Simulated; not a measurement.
# SrH2O2 (model structure): convergence and level of theory in optics, part 2 of 2

Settings are changed, step by step, from a base run on SrH2O2 (model structure). The structure is a model built here, which may or may not match a known phase.

DFT, PBE, plane-wave PAW, default files, scalar-relativistic, independent-particle optical response without local fields.

So far. Step 4 (Settings drawn wide): The static polarisability goes from 0.678 to 0.596 Å, the least direct gap goes from 3.72 to 4.45 eV, the onset goes from 3.72 to 4.45 eV and the strongest peak goes from 7.91 to 8.52 eV, at 2.1 times the base run's time. Step 5 (Sum at the mesh points, 11×11×1): The static polarisability stays at 0.678 Å and the least direct gap stays at 3.72 eV, in 49 % of the base run's time.

### Step 7. Functional PBEsol

The cell stays as it is, so only the potential changes with the functional.

This step: DFT, PBEsol, plane-wave PAW, default files, scalar-relativistic, independent-particle optical response without local fields.

Contents of input.yaml:

```yaml
crystal:
  lattice:
    - [3.9111373387, 0.0, 0.0]
    - [-1.9555686693, 3.387144293, 0.0]
    - [0.0, 0.0, 19.3]
  atoms:
    - { symbol: Sr, position: [0.6666666667, 0.3333333333, 0.5] }
    - { symbol: O, position: [0.0, 0.0, 0.5612829212] }
    - { symbol: O, position: [0.3333333333, 0.6666666667, 0.4387170788] }
    - { symbol: H, position: [0.0, 0.0, 0.6114180911] }
    - { symbol: H, position: [0.3333333333, 0.6666666667, 0.3885819089] }
kpoints:
  mp_grid: { grid: [8, 8, 1] }
scf:
  occupations: { method: fixed }
hamiltonian:
  xc: pbesol
  pseudopotentials: { kind: paw }
output:
  optics:
    e_range: [0, 10]
    de: 0.05
    sigma: 0.1
    nscf_kmesh: { grid: [12, 12, 1] }
    bands: { spectra_wanted_up_to: 10 }
```

Command:

```sh
> dft run input.yaml --threads 4 --pin off --max-ram 8192MiB --backend cpu --events-out ev --progress --plain --runs-dir out
```

Numbers of over 12 decimals in the logs are rounded to 6 here.

Output:

```text
[...]
Crystal: 5 atoms, lattice volume = 255.678 Å³
Basis set: ecut = 420 eV, 5033 PW (Γ)
Bands: 17, of which v1, the nominal top of the filled ones, is band 12 counted from 1 (11 counted from 0)
[...]
k-points: 10 of 64
[...]
SCF 1 converged in 10 iterations: F = -4649.274545 eV  dr2 = 1.38e-13
[...]
SCF converged after 10 iterations
Free energy (F): -4649.274545 eV
[...]
Fermi energy:    -3.066693 eV
[...]
(head of the table of spectra)
# eps_inf(xx yy zz) = 1.450134 1.450134 1.415111
# eps_inf_bands = all
# eps_inf_summed_bands(xx yy zz) = 1.382920 1.382920 1.342196
# eps_inf_completed(xx yy zz) = 1.450134 1.450134 1.415111
# k_sum = mesh_cells
# eps2_relative_error = 0.0013
# eps_inf_relative_error = 0.0067
# f_sum_n_eff(xx yy zz) = 10.835659 10.835659 12.010657 of n_electrons = 24.000000
# f_sum_n_eff_momentum_only(xx yy zz) = 12.306653 12.306653 13.439997
# n_bands = 36
# n_bands_set_by = photon_energy
# valid_up_to_ev = 12.890031
# evaluated_top_ev = 48.650000
# all_electron_strengths = true
# band_completion = completed
# lanczos_steps = 12
# wanted_up_to_ev = 10.000000
# change_inside_cells = 0.0015 (estimated)
```

Elapsed: 7.7 s, on 4 threads of Intel Xeon Platinum 8488C (Sapphire Rapids), shared host; peak memory 1 GiB.

Numbers from this step:

```
static polarisability along x                         : 0.6913 Å
onset (0.5 % absorbance, or the direct gap if higher) : 3.772 eV
strongest absorbance peak                             : 7.840 eV
peak absorbance                                       : 5.166 %
least direct gap on the mesh                          : 3.772 eV
bands summed                                          : 36
spectra valid up to                                   : 12.89 eV
program's estimate of the k-sum error in Im epsilon   : 0.13 %
electrons in the f-sum                                : 10.84
```

The runs together. Absorbance of the free sheet against photon energy; read off at these points:

```
photon energy (eV)  base run (%)  functional PBEsol (%)
             3.250             0                      0
             3.500       0.00112                 6.4e-5
             3.750         0.728                  0.426
             4.000         0.933                   1.02
             4.250         0.802                  0.872
             4.500         0.710                  0.772
             4.750         0.640                  0.696
             5.000         0.703                  0.662
             5.250          1.26                   1.31
             5.500          1.13                   1.25
             5.750          1.03                   1.14
             6.000         0.963                   1.06
             6.250         0.959                   1.07
             6.500          1.56                   1.76
             6.750          2.19                   2.66
             7.000          4.08                   4.54
             7.150          4.47                   4.35
             7.250          4.32                   4.39
             7.500          3.62                   3.82
             7.750          3.49                   4.32
             7.850          4.84                   5.15
             7.900          5.31                   4.74
             8.000          4.44                   4.07
             8.250          3.25                   3.14
             8.500          3.57                   3.50
             8.550          3.63                   3.52
             8.750          2.86                   2.77
             9.000          2.25                   2.16
             9.250          2.60                   2.68
             9.500          3.34                   3.42
             9.750          4.18                   4.13
            10.000          4.57                   4.49
```

The static polarisability goes from 0.678 to 0.691 Å, the least direct gap goes from 3.72 to 3.77 eV, the onset goes from 3.72 to 3.77 eV and the strongest peak goes from 7.91 to 7.84 eV, at about the same cost.

### Step 8. Line width, 0.2 eV

The broadening is typed; it stands in for lifetimes and for the finite mesh, and it sets peak heights.

This step: DFT, PBE, plane-wave PAW, default files, scalar-relativistic, independent-particle optical response without local fields.

input.yaml: that of step 7 with these lines changed.

```diff
@@ -16,3 +16,3 @@
 hamiltonian:
-  xc: pbesol
+  xc: pbe
   pseudopotentials: { kind: paw }
@@ -22,3 +22,3 @@
     de: 0.05
-    sigma: 0.1
+    sigma: 0.2
     nscf_kmesh: { grid: [12, 12, 1] }
```

Output:

```text
[...]
Crystal: 5 atoms, lattice volume = 255.678 Å³
Basis set: ecut = 420 eV, 5033 PW (Γ)
Bands: 17, of which v1, the nominal top of the filled ones, is band 12 counted from 1 (11 counted from 0)
[...]
k-points: 10 of 64
[...]
SCF 1 converged in 10 iterations: F = -4714.989012 eV  dr2 = 2.51e-13
[...]
SCF converged after 10 iterations
Free energy (F): -4714.989012 eV
[...]
Fermi energy:    -3.046502 eV
[...]
(head of the table of spectra)
# eps_inf(xx yy zz) = 1.441345 1.441345 1.412622
# eps_inf_bands = all
# eps_inf_summed_bands(xx yy zz) = 1.379317 1.379317 1.347626
# eps_inf_completed(xx yy zz) = 1.441345 1.441345 1.412622
# k_sum = mesh_cells
# eps2_relative_error = 0.0006
# eps_inf_relative_error = 0.0066
# f_sum_n_eff(xx yy zz) = 11.107124 11.107124 12.388701 of n_electrons = 24.000000
# f_sum_n_eff_momentum_only(xx yy zz) = 12.539209 12.539209 13.809946
# n_bands = 38
# n_bands_set_by = photon_energy
# valid_up_to_ev = 13.384422
# evaluated_top_ev = 49.800000
# all_electron_strengths = true
# band_completion = completed
# lanczos_steps = 11
# wanted_up_to_ev = 10.000000
# change_inside_cells = 0.0011 (estimated)
```

Run time: 8.4 s. Hardware: 4 threads; peak memory 0.97 GiB; 30 s of CPU time.

Read-outs, printed or worked out from the files:

| Quantity | Value |
| --- | --- |
| static polarisability along x | 0.6778 Å |
| onset (0.5 % absorbance, or the direct gap if higher) | 3.717 eV |
| least direct gap on the mesh | 3.717 eV |
| bands summed | 38 |
| spectra valid up to | 13.38 eV |
| program's estimate of the k-sum error in Im epsilon | 0.06 % |
| electrons in the f-sum | 11.11 |

The runs together. The absorbance of the free sheet by photon energy; read off at these points:

```
photon energy (eV)  base run (%)  line width, 0.2 eV (%)
             3.250             0                  4.6e-4
             3.500       0.00112                  0.0632
             3.750         0.728                   0.604
             4.000         0.933                   0.914
             4.250         0.802                   0.809
             4.500         0.710                   0.714
             4.750         0.640                   0.651
             5.000         0.703                   0.806
             5.250          1.26                    1.17
             5.500          1.13                    1.14
             5.750          1.03                    1.04
             6.000         0.963                   0.972
             6.250         0.959                    1.02
             6.500          1.56                    1.53
             6.750          2.19                    2.30
             7.000          4.08                    3.74
             7.150          4.47                    4.25
             7.250          4.32                    4.24
             7.500          3.62                    3.73
             7.750          3.49                    3.94
             7.900          5.31                    4.46
             7.950          5.05                    4.47
             8.000          4.44                    4.37
             8.250          3.25                    3.49
             8.500          3.57                    3.43
             8.550          3.63                    3.42
             8.750          2.86                    2.95
             9.000          2.25                    2.36
             9.250          2.60                    2.67
             9.500          3.34                    3.35
             9.750          4.18                    4.09
            10.000          4.57                    4.62
```

The static polarisability stays at 0.678 Å, the least direct gap stays at 3.72 eV and the onset stays at 3.72 eV, at about the same cost.

### Step 9. Runs side by side

Missteps, static runs and runs along another axis are left out of this table.

Times are for 4 threads of Intel Xeon Platinum 8488C (Sapphire Rapids), shared host. The runs compared:

```
no.                                                run  static polarisability along x (Å)  least direct gap on the mesh (eV)   time  memory (GiB)
  1                                           spectrum                             0.6783                              3.717  8.1 s           1.1
  2                                settings drawn wide                             0.5965                              4.455   17 s           1.5
  3  sum at the mesh points, 11×11×1 (k not converged)                             0.6781                              3.717    4 s          0.63
  4                                  functional PBEsol                             0.6913                              3.772  7.7 s           1.0
  5                                 line width, 0.2 eV                             0.6778                              3.717  8.4 s          0.97
```

### Step 10. Summary of results

```yaml
static_polarisability_along_x: 0.678 Å
onset_0p5_absorbance_or_the_direct_gap_if_higher: 3.72 eV
strongest_absorbance_peak: 7.91 eV
peak_absorbance: 5.31 %
```

The static polarisability, missteps apart, moves most in “settings drawn wide” (-12 %) and “functional PBEsol” (+2 %). It changes by under 1 % in “line width, 0.2 eV” and “sum at the mesh points, 11×11×1”. In the base run the highest peak of the absorbance is 5.3 % of normally incident light, at 7.91 eV (E ∥ x, up to 10 eV). Across the runs of step 9 the static polarisability along x runs from 0.596 Å (settings drawn wide) to 0.691 Å (functional PBEsol), while the wall time spans a factor of 4.2. Excitons and phonon-assisted transitions are missing, and so are local fields; PBE gaps are as a rule too small, which pulls the onset down and the polarisability up. In the base run ε includes the program's bounded estimate of what the bands above those summed add. In the base run the cell is 19.3 Å high, and the in-plane polarisability is (ε − 1) times that height over 4π; a run in another cell uses its own height.

[Logs are printed without paths, hosts, clocks, repeated set-up lines and the standing remarks that a program may print on its own settings, such as how far it seeks lower states.]

[Hosts, paths, dates, database ids (printed as entryN), source tags and the programs' standing remarks are cut or masked in the printed files.]
